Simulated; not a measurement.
# Charge state +2 of V_Cd-V_Se in CdSe (P6_3mc)

Aim: the structure, spin and electronic states of V_Cd-V_Se in CdSe (P6_3mc) with charge +2. The model is a cell of 72 host atoms with 1 Cd and 1 Se taken out.

Calculated with an electronic-structure code; plane-wave PAW DFT, r2SCAN; relaxation and single points of a defect supercell at fixed charge in a uniform background.

## 1. The starting structure

The cell holds 70 atoms: 35 Cd and 35 Se. Its edges and angles: a = 13.023 Å, b = 13.023 Å, c = 14.159 Å, α = 90.0°, β = 90.0°, γ = 120.0°. It derives from CdSe (space group P6_3mc). Nearest the centre at fractional (0.500, 0.667, 0.469): Cd41 at 3.34 Å, Se38 at 3.34 Å, Cd67 at 3.34 Å, Se12 at 3.34 Å, Cd43 at 3.34 Å, Se36 at 3.34 Å, Cd44 at 4.17 Å, Se35 at 4.17 Å. The cell carries charge +2.

Screening for the image-charge correction: ε∞ = (8.02, 8.02, 8.09), ε0 = (11.43, 11.43, 12.09), computed on the host (DFPT, PBEsol, on the r2SCAN cell), and a cell off the functional's own equilibrium shifts the ionic part.

The cell's shortest repeat is 13.0 Å.

Spin is on, and the cell's moment is fixed at 2 μB.

## 2. Geometry, r2SCAN

Each atom starts 0.05 Å or so off its site in a random direction: a symmetric start keeps its symmetry, and would miss off-centre moves and Jahn–Teller distortions. Forces are taken at one point at (¼, ¼, ¼). The cell holds 2 electrons fewer than the neutral one, with a uniform background that keeps it neutral on the whole. The moment is locked at 2 μB to get this spin state; other moments, where tried, are runs of their own.

qp2_M2.relax/input.yaml reads:

```yaml
crystal:
  lattice:
    - [13.02269516, 0.0, 0.0]
    - [-6.51134758, 11.27798483, 0.0]
    - [0.0, 0.0, 14.15932694]
  atoms:
    - { symbol: Cd, position: [0.11111111, 0.22222222, 2.861e-05] }
    - { symbol: Cd, position: [0.22222222, 0.11111111, 0.25002861] }
    - { symbol: Se, position: [0.11111111, 0.22222222, 0.18797139] }
    - { symbol: Se, position: [0.22222222, 0.11111111, 0.43797139] }
    - { symbol: Cd, position: [0.11111111, 0.22222222, 0.50002861] }
    - { symbol: Cd, position: [0.22222222, 0.11111111, 0.75002861] }
    - { symbol: Se, position: [0.11111111, 0.22222222, 0.68797139] }
    - { symbol: Se, position: [0.22222222, 0.11111111, 0.93797139] }
    - { symbol: Cd, position: [0.11111111, 0.55555556, 2.861e-05] }
    - { symbol: Cd, position: [0.22222222, 0.44444444, 0.25002861] }
    - { symbol: Se, position: [0.11111111, 0.55555556, 0.18797139] }
    - { symbol: Se, position: [0.22222222, 0.44444444, 0.43797139] }
    - { symbol: Cd, position: [0.11111111, 0.55555556, 0.50002861] }
    - { symbol: Cd, position: [0.22222222, 0.44444444, 0.75002861] }
    - { symbol: Se, position: [0.11111111, 0.55555556, 0.68797139] }
    - { symbol: Se, position: [0.22222222, 0.44444444, 0.93797139] }
    - { symbol: Cd, position: [0.11111111, 0.88888889, 2.861e-05] }
    - { symbol: Cd, position: [0.22222222, 0.77777778, 0.25002861] }
    - { symbol: Se, position: [0.11111111, 0.88888889, 0.18797139] }
    - { symbol: Se, position: [0.22222222, 0.77777778, 0.43797139] }
    - { symbol: Cd, position: [0.11111111, 0.88888889, 0.50002861] }
    - { symbol: Cd, position: [0.22222222, 0.77777778, 0.75002861] }
    - { symbol: Se, position: [0.11111111, 0.88888889, 0.68797139] }
    - { symbol: Se, position: [0.22222222, 0.77777778, 0.93797139] }
    - { symbol: Cd, position: [0.44444444, 0.22222222, 2.861e-05] }
    - { symbol: Cd, position: [0.55555556, 0.11111111, 0.25002861] }
    - { symbol: Se, position: [0.44444444, 0.22222222, 0.18797139] }
    - { symbol: Se, position: [0.55555556, 0.11111111, 0.43797139] }
    - { symbol: Cd, position: [0.44444444, 0.22222222, 0.50002861] }
    - { symbol: Cd, position: [0.55555556, 0.11111111, 0.75002861] }
    - { symbol: Se, position: [0.44444444, 0.22222222, 0.68797139] }
    - { symbol: Se, position: [0.55555556, 0.11111111, 0.93797139] }
    - { symbol: Cd, position: [0.44444444, 0.55555556, 2.861e-05] }
    - { symbol: Cd, position: [0.55555556, 0.44444444, 0.25002861] }
    - { symbol: Se, position: [0.44444444, 0.55555556, 0.18797139] }
    - { symbol: Se, position: [0.55555556, 0.44444444, 0.43797139] }
    - { symbol: Cd, position: [0.55555556, 0.44444444, 0.75002861] }
    - { symbol: Se, position: [0.44444444, 0.55555556, 0.68797139] }
    - { symbol: Se, position: [0.55555556, 0.44444444, 0.93797139] }
    - { symbol: Cd, position: [0.44444444, 0.88888889, 2.861e-05] }
    - { symbol: Cd, position: [0.55555556, 0.77777778, 0.25002861] }
    - { symbol: Se, position: [0.44444444, 0.88888889, 0.18797139] }
    - { symbol: Cd, position: [0.44444444, 0.88888889, 0.50002861] }
    - { symbol: Cd, position: [0.55555556, 0.77777778, 0.75002861] }
    - { symbol: Se, position: [0.44444444, 0.88888889, 0.68797139] }
    - { symbol: Se, position: [0.55555556, 0.77777778, 0.93797139] }
    - { symbol: Cd, position: [0.77777778, 0.22222222, 2.861e-05] }
    - { symbol: Cd, position: [0.88888889, 0.11111111, 0.25002861] }
    - { symbol: Se, position: [0.77777778, 0.22222222, 0.18797139] }
    - { symbol: Se, position: [0.88888889, 0.11111111, 0.43797139] }
    - { symbol: Cd, position: [0.77777778, 0.22222222, 0.50002861] }
    - { symbol: Cd, position: [0.88888889, 0.11111111, 0.75002861] }
    - { symbol: Se, position: [0.77777778, 0.22222222, 0.68797139] }
    - { symbol: Se, position: [0.88888889, 0.11111111, 0.93797139] }
    - { symbol: Cd, position: [0.77777778, 0.55555556, 2.861e-05] }
    - { symbol: Cd, position: [0.88888889, 0.44444444, 0.25002861] }
    - { symbol: Se, position: [0.77777778, 0.55555556, 0.18797139] }
    - { symbol: Se, position: [0.88888889, 0.44444444, 0.43797139] }
    - { symbol: Cd, position: [0.77777778, 0.55555556, 0.50002861] }
    - { symbol: Cd, position: [0.88888889, 0.44444444, 0.75002861] }
    - { symbol: Se, position: [0.77777778, 0.55555556, 0.68797139] }
    - { symbol: Se, position: [0.88888889, 0.44444444, 0.93797139] }
    - { symbol: Cd, position: [0.77777778, 0.88888889, 2.861e-05] }
    - { symbol: Cd, position: [0.88888889, 0.77777778, 0.25002861] }
    - { symbol: Se, position: [0.77777778, 0.88888889, 0.18797139] }
    - { symbol: Se, position: [0.88888889, 0.77777778, 0.43797139] }
    - { symbol: Cd, position: [0.77777778, 0.88888889, 0.50002861] }
    - { symbol: Cd, position: [0.88888889, 0.77777778, 0.75002861] }
    - { symbol: Se, position: [0.77777778, 0.88888889, 0.68797139] }
    - { symbol: Se, position: [0.88888889, 0.77777778, 0.93797139] }
  host:
    repeats: [3, 3, 2]
    atoms:
      - { symbol: Cd, position: [0.33333333, 0.66666667, 5.722e-05] }
      - { symbol: Cd, position: [0.66666667, 0.33333333, 0.50005722] }
      - { symbol: Se, position: [0.33333333, 0.66666667, 0.37594278] }
      - { symbol: Se, position: [0.66666667, 0.33333333, 0.87594278] }
total_charge: 2
basis:
  ecutwfc: 500
  xc_grid: 2
hamiltonian:
  xc: r2scan
  pseudopotentials: { kind: paw, paw: { folder: soft_1 } }
kpoints:
  mp_grid: { grid: [1, 1, 1], shift: [0.25, 0.25, 0.25] }
magnetization:
  spin_polarized: true
  initial_magnetization: 2
  spin_locking: { lock_magnetization: hard }
scf:
  occupations: { method: fixed }
  max_iter: 80
output:
  forces: true
  charged_corrections:
    epsilon: [8.02, 8.02, 8.09]
    static_epsilon: [11.43, 11.43, 12.09]
    defect_position: [0.5, 0.666667, 0.469]
relax:
  f_tol: 0.02
  max_steps: 80
  random_displacement: { amplitude: 0.05, seed: 7182 }
checkpoint:
  write: "../qp2_M2.relax.run"
  compress: false
  write_wavefunctions: true
  write_every: 100000
```

Run with:

```console
> dft run input.yaml --threads 32 --pin off --max-ram 56524MiB --backend cuda --events-out ev --progress --plain --runs-dir out --max-vram 78GiB
```

The program printed:

```text
Warning: This run holds its total moment fixed (magnetization.spin_locking.lock_magnetization: hard) and mixes its density by anderson or broyden (scf.mixing.algorithm, typed or taken by auto). Slabs  [...]
Engine: dft, aarch64-unknown-linux-gnu
[...]
Pseudopotential: Cd, paw, valence charge 20, recommended cutoff 500 eV (meta_gga), soft_1/Cd.paw
Pseudopotential: Se, paw, valence charge 16, recommended cutoff 500 eV (meta_gga), soft_1/Se.paw
Functional definition: r2SCAN
[...]
Crystal: 70 atoms, lattice volume = 2079.577 Å³
Basis set: ecut = 500 eV, 52785 PW (Γ), exchange–correlation on 192×192×216 points (8 copies of the dense FFT grid, shifted against one another)
Bands: 756, of which v1, the nominal top of the filled ones, is band 629 counted from 1 (628 counted from 0)
[...]
spin=Collinear: Resta preconditioning applied to the charge; magnetization (m = ρ↑ − ρ↓) channel mixes plain (no charge-response kernel on spin).
SCF iter   2: F=—  HF=-481190.680517 eV  |F-HF|=—  |Δ(HF+E_count)|=    1.27e1  Δρ=1.56e-2 (↑1.56e-2 ↓1.56e-2)  dr2=1.93e1  dr2_τ=1.88e-1  dr2_m=5.91e-3  M=2.000 μB ∫|m|=2.320 μB  β_m=1.20  ethr=3.10e- [...]
[...]
SCF iter  18: F=-481186.288167 eV  HF=-481186.288170 eV  |F-HF|=3.02e-6  |Δ(HF+E_count)|=   3.35e-6  Δρ=5.79e-6 (↑4.95e-6 ↓5.79e-6)  dr2=2.73e-6  dr2_τ=1.14e-8  dr2_m=9.38e-8  M=2.000 μB ∫|m|=2.274 μB [...]
SCF 1 converged in 18 iterations: F = -481186.288167 eV  dr2 = 2.73e-6
[...]
relax step   1: F+E_penalty+E_count = -481186.28816675 eV  Δ(F+E_penalty+E_count) = +0.000e0 eV  max|allowed force component| = 1.038e0 eV/Å  Δτ_max = 0.0000 Å  (18 SCF iters, dr2 threshold 1.00e-5 eV [...]
[...]
relax step   6: F+E_penalty+E_count = -481187.94649341 eV  Δ(F+E_penalty+E_count) = -2.499e-3 eV  max|allowed force component| = 1.239e-2 eV/Å  Δτ_max = 0.0176 Å  (12 SCF iters, accepted)
[...]
SCF converged after 2 iterations
[...]
```

It took 31 s on 1 × NVIDIA GB200 with 32 threads of Arm Neoverse V2, shared host; peak memory 6.4 GiB.

The steps of the relaxation:

| step | energy less that of the first step (eV) | largest force component (eV/Å) |
| --- | --- | --- |
| 1 | 0.0000 | 1.0383 |
| 2 | -1.0435 | 0.6189 |
| 3 | -1.3983 | 0.3865 |
| 4 | -1.6015 | 0.1748 |
| 5 | -1.6558 | 0.0562 |
| 6 | -1.6583 | 0.0124 |

The atoms that moved most (Å, from the sites as typed, ahead of the random displacement, the mean shift of all atoms taken out):

| atom | dx | dy | dz | length |
| --- | --- | --- | --- | --- |
| Cd41 | 0.021 | -0.048 | -0.711 | 0.712 |
| Cd43 | -0.564 | 0.335 | 0.232 | 0.696 |
| Cd67 | 0.545 | 0.342 | 0.236 | 0.686 |
| Se12 | 0.148 | 0.144 | 0.095 | 0.227 |
| Se36 | -0.166 | 0.120 | 0.075 | 0.218 |
| Se38 | 0.006 | -0.106 | -0.174 | 0.204 |
| Cd44 | 0.011 | -0.186 | -0.069 | 0.199 |
| Cd5 | 0.038 | 0.144 | -0.039 | 0.154 |

The largest force component ends at 0.0124 eV/Å, within the tolerance of 0.02 eV/Å. The energy fell by 1.66 eV, counted from the randomly displaced start.

The atoms nearest to the centre after the run:

| atom | distance (Å) |
| --- | --- |
| Se12 | 3.120 |
| Se36 | 3.135 |
| Se38 | 3.226 |
| Cd41 | 3.997 |
| Cd67 | 4.002 |
| Cd43 | 4.002 |
| Cd44 | 4.057 |
| Se35 | 4.241 |

## 3. Single point

The relaxed structure is kept and the sampling changed to a 2×2×2 shifted mesh. This run also reports how far each state near the gap is spread, and the spin density at the nuclei.

The sampling is now a 2×2×2 shifted mesh.

qp2_M2.point/input.yaml reads:

```yaml
crystal:
  checkpoint: "../qp2_M2.relax.run"
  host: checkpoint
total_charge: 2
basis:
  ecutwfc: 500
  xc_grid: 2
hamiltonian:
  xc: r2scan
  pseudopotentials: { kind: paw, paw: { folder: soft_1 } }
kpoints:
  mp_grid: { grid: [2, 2, 2], shift: [0.5, 0.5, 0.5] }
magnetization:
  spin_polarized: true
  initial_magnetization: 2
  spin_locking: { lock_magnetization: hard }
scf:
  occupations: { method: fermi_dirac, width: 0.01 }
  max_iter: 80
output:
  forces: true
  eigenvalues: true
  charged_corrections:
    epsilon: [8.02, 8.02, 8.09]
    static_epsilon: [11.43, 11.43, 12.09]
    defect_position: [0.5, 0.666667, 0.469]
  eigenstates: { localisation: true }
  populations: true
  efg: {}
checkpoint:
  read: "../qp2_M2.relax.run"
  write: "../qp2_M2.point.run"
  compress: false
  write_wavefunctions: false
  write_every: 100000
```

The program printed:

```text
[...]
crystal.checkpoint: the structure is that of <dir>, a `relax` run, at its step 6: its result, under r2scan at a charge of 2 e; 70 atoms read, 0 with a starting moment; crystal.structure_sha256 for thi [...]
Cd: output.efg is read without spin–orbit coupling, which moves field gradients at and beside such atoms by some per cent and up to a factor of two; PAW files take it under magnetization.noncollinear  [...]
[...]
Crystal: 70 atoms, lattice volume = 2079.577 Å³
Basis set: ecut = 500 eV, 52785 PW (Γ), exchange–correlation on 192×192×216 points (8 copies of the dense FFT grid, shifted against one another)
[...]
k-points: 4 of 8 (time reversal used)
[...]
SCF iter   1: F=—  HF=-481187.050656 eV  |F-HF|=—  |Δ(HF+E_count)|=         —  Δρ=9.77e-4 (↑3.69e-4 ↓9.77e-4)  dr2=1.14e-1  dr2_τ=2.26e-4  dr2_m=5.09e-3  M=2.000 μB ∫|m|=2.237 μB  β_m=1.20  ethr=9.27e [...]
[...]
SCF 1 converged in 16 iterations: F = -481187.072725 eV  dr2 = 1.71e-8
[...]
SCF converged after 16 iterations
[...]
--- Löwdin populations: 70 sites ---
[...]
spilling = 0.004793 (of n_electrons = 1258.000000)
[...]
```

It took 26 s on 1 × NVIDIA GB200 with 32 threads; peak memory 8.5 GiB; 6.7 min of CPU time.

Under r2SCAN at a 2×2×2 shifted mesh the largest force component on this structure is 0.08 eV/Å.

States next to the filling edge at the first k-point, on the run's own zero (eigenstates.tsv). The participation number counts the atoms that a state is spread over, of 70; bands count from 0.

| spin | band | energy (eV) | occupation | participation | largest share on | share |
| --- | --- | --- | --- | --- | --- | --- |
| down | 622 | 5.725 | 1.00 | 38.1 | Se12 | 0.06 |
| down | 623 | 5.824 | 1.00 | 40.7 | Se61 | 0.05 |
| down | 624 | 5.871 | 1.00 | 43.1 | Se31 | 0.04 |
| down | 625 | 5.890 | 1.00 | 45.7 | Se32 | 0.04 |
| down | 626 | 5.952 | 1.00 | 40.2 | Se36 | 0.06 |
| down | 627 | 6.019 | 1.00 | 38.4 | Se12 | 0.08 |
| down | 628 | 6.177 | 0.03 | 11.2 | Se38 | 0.23 |
| down | 629 | 6.249 | 0.00 | 10.3 | Se36 | 0.23 |
| down | 630 | 8.564 | 0.00 | 62.3 | Cd67 | 0.04 |
| down | 631 | 9.093 | 0.00 | 48.6 | Cd43 | 0.08 |
| down | 632 | 9.165 | 0.00 | 54.2 | Cd67 | 0.06 |
| up | 624 | 5.807 | 1.00 | 36.4 | Se38 | 0.07 |
| up | 625 | 5.843 | 1.00 | 41.7 | Se12 | 0.04 |
| up | 626 | 5.850 | 1.00 | 41.4 | Se36 | 0.07 |
| up | 627 | 5.887 | 1.00 | 39.0 | Se36 | 0.07 |
| up | 628 | 6.011 | 1.00 | 43.8 | Se38 | 0.04 |
| up | 629 | 6.056 | 1.00 | 43.3 | Se36 | 0.05 |
| up | 630 | 8.540 | 0.00 | 62.6 | Cd67 | 0.04 |
| up | 631 | 9.072 | 0.00 | 49.4 | Cd43 | 0.07 |
| up | 632 | 9.146 | 0.00 | 55.2 | Cd67 | 0.05 |
| up | 633 | 9.305 | 0.00 | 29.6 | Cd41 | 0.10 |
| up | 634 | 9.458 | 0.00 | 45.5 | Cd67 | 0.07 |

Under r2SCAN at the first k-point of a 2×2×2 shifted mesh, the highest filled state is spin up, spread over 43 of 70 atoms, and the lowest empty one, 0.12 eV above it, is spin down, spread over 11 of 70 atoms.

The largest moments in the atoms' spheres: Se38 0.21, Se12 0.18, Se36 0.18, Se58 0.05, Se39 0.05, Se16 0.05 μB.

Contact couplings A = (2/3) μ0 ge μB gN μN ρs / (2S h), for each element's most abundant magnetic isotope:

| atom | isotope | distance from the centre (Å) | contact spin density (e/Å³) | A (MHz) |
| --- | --- | --- | --- | --- |
| Se38 | 77Se | 3.23 | 1.05 | 66.5 |
| Se12 | 77Se | 3.12 | 0.882 | 55.9 |
| Se36 | 77Se | 3.13 | 0.864 | 54.8 |
| Cd13 | 111Cd | 4.52 | -0.741 | 52.3 |
| Cd14 | 111Cd | 5.14 | -0.725 | 51.2 |
| Cd59 | 111Cd | 4.48 | -0.713 | 50.3 |
| Cd37 | 111Cd | 5.15 | -0.711 | 50.1 |
| Cd10 | 111Cd | 4.45 | -0.655 | 46.2 |
| Cd34 | 111Cd | 4.48 | -0.653 | 46.1 |
| Cd44 | 111Cd | 4.06 | -0.636 | 44.9 |

From the caveats of place-levels on the r2SCAN run of this state at a 2×2×2 shifted mesh, each cut to its opening words:

- charge +2 (2 μB): it parts from the run at its places by a charge that spreads by about 2.6 Å along one vector (2 Å or more is wide), by its potential at epsilon [8.02, 8.02, [...]
- charge +2 (2 μB): its moments are held at its close (magnetization.spin_locking), by a field of 0.002 eV a Bohr magneton, and its energy and levels are of the state that this [...]
- charge +2 (2 μB): flagged: stability check not made

## 4. Outcome

```yaml
charge: +2
total_moment: 2.00 μB, locked in the input
energy_gained_in_the_first_finished_relaxation_of_this_state_as_set_up: 1.66 eV, from the randomly displaced start
largest_displacement_from_the_ideal_sites: 0.71 Å
atoms_nearest_to_the_centre: Se 3.12, Se 3.13, Se 3.23, Cd 4.00, Cd 4.00, Cd 4.00, Cd 4.06 Å
highest_filled_state_at_the_first_k_point: spin up, spread over 43 of 70 atoms
lowest_empty_state_at_the_first_k_point: 0.12 eV above it, spin down, spread over 11 of 70 atoms
largest_moment_in_an_atom_s_sphere: 0.21 μB on Se38
```

In words: At charge +2 the cell relaxes by 1.66 eV from its start (a figure that depends in part on that start) in its first finished relaxation; after the last one (r2SCAN) atoms stand up to 0.71 Å from the ideal sites; at the first k-point the highest filled state is spread over 43 of 70 atoms and the lowest empty one lies 0.12 eV above it. place-levels (r2SCAN) holds charge +2 at 0 μB (lowest) and 2 μB (0.02 eV over the lowest), and puts (+2/+1) at 0.00 eV (with band filling) (no change of the lowest state) above the valence top, with a gap of 1.10 eV. The energy fell by 1.658 eV from the randomly displaced start; against the sites as typed, Cd41 ends farthest off, by 0.71 Å, once the mean shift is taken out. Under r2SCAN the spin or a carrier reads as spread out; as far as it is, those hyperfine couplings shrink as the cell grows and aren't those of a centre alone. Keep in mind: r2SCAN makes the gap too small and tends to spread out bound carriers; spin–orbit coupling, which can matter with heavy atoms, is left out.

[Logs are printed without paths, hosts, clocks, repeated set-up lines and the standing remarks that a program may print on its own settings, such as how far it seeks lower states.]

[Hosts, paths, dates, database ids (printed as entryN), source tags and the programs' standing remarks are cut or masked in the printed files.]

[A defect's name tells the site on which it was built; relaxed atoms can leave that site.]

[For some hosts the program warned that the k-mesh of the response run may be too coarse for force constants and the static dielectric constant; such warnings are not shown here.]
